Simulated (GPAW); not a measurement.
Two runs on FeAs2 (Lollingite).

```
Fe As
1.0
     5.30120    0.00000    0.00000
     0.00000    5.98580    0.00000
     0.00000    0.00000    2.88220
Fe As
2 4
Direct
  0.00000 0.00000 0.00000
  0.50000 0.50000 0.50000
  0.17630 0.36240 0.00000
  0.82370 0.63760 0.00000
  0.67630 0.13760 0.50000
  0.32370 0.86240 0.50000
```

The cell and positions come from the Crystallography Open Database and are kept as given unless a step says otherwise.

The first (GPAW, G0W0 on LDA, PAW, 4×4×6 mesh, 143 bands, screening to 78 eV, Godby-Needs plasmon pole) moved the gap on the mesh from 0.25 eV to 0.56 eV.

What gap does the second give (GPAW, one-shot HSE06 on LDA, PAW, 4×4×6 mesh, static)?

1.31 eV, that is +0.75 eV from the first. A hybrid holds a fixed share of exchange, and no screening is computed.

The 4×4×6 mesh is coarse for this cell, which bears on the long-range parts of exchange and screening.

Wall times in the study that this comes from, which may hold more runs than are used here (GPAW, FeAs2, 6 atoms, cutoff 600 eV), all on 4 MPI ranks of Arm Neoverse V2, shared host:

| run | level | k-mesh | bands | screening cutoff | frequencies | wall time |
| --- | --- | --- | --- | --- | --- | --- |
| SCF | LDA | 4×4×8 | – | – | – | 31 s |
| states at fixed density | LDA | 4×4×6 | 317 | – | – | 4.7 min |
| G0W0 | LDA | 4×4×6 | 143 | 78 eV | plasmon pole | 8.7 min |
| hybrid levels | HSE06 on LDA | 4×4×6 | – | – | – | 7.5 s |

Each time is that of one step. Some steps read the files of earlier runs, which need not all be listed here.

[Paths, hosts, dates, memory and timing lines, banners, echoed tables and standing remarks are left out of the program output.]

[Logs are printed without paths, hosts, clocks, repeated set-up lines and the standing remarks that a program may print on its own settings, such as how far it seeks lower states.]

[Runs of the session that timed out or met a known fault of the program may be left out.]

[Hosts, paths, dates, database ids (printed as entryN), source tags and the programs' standing remarks are cut or masked in the printed files.]
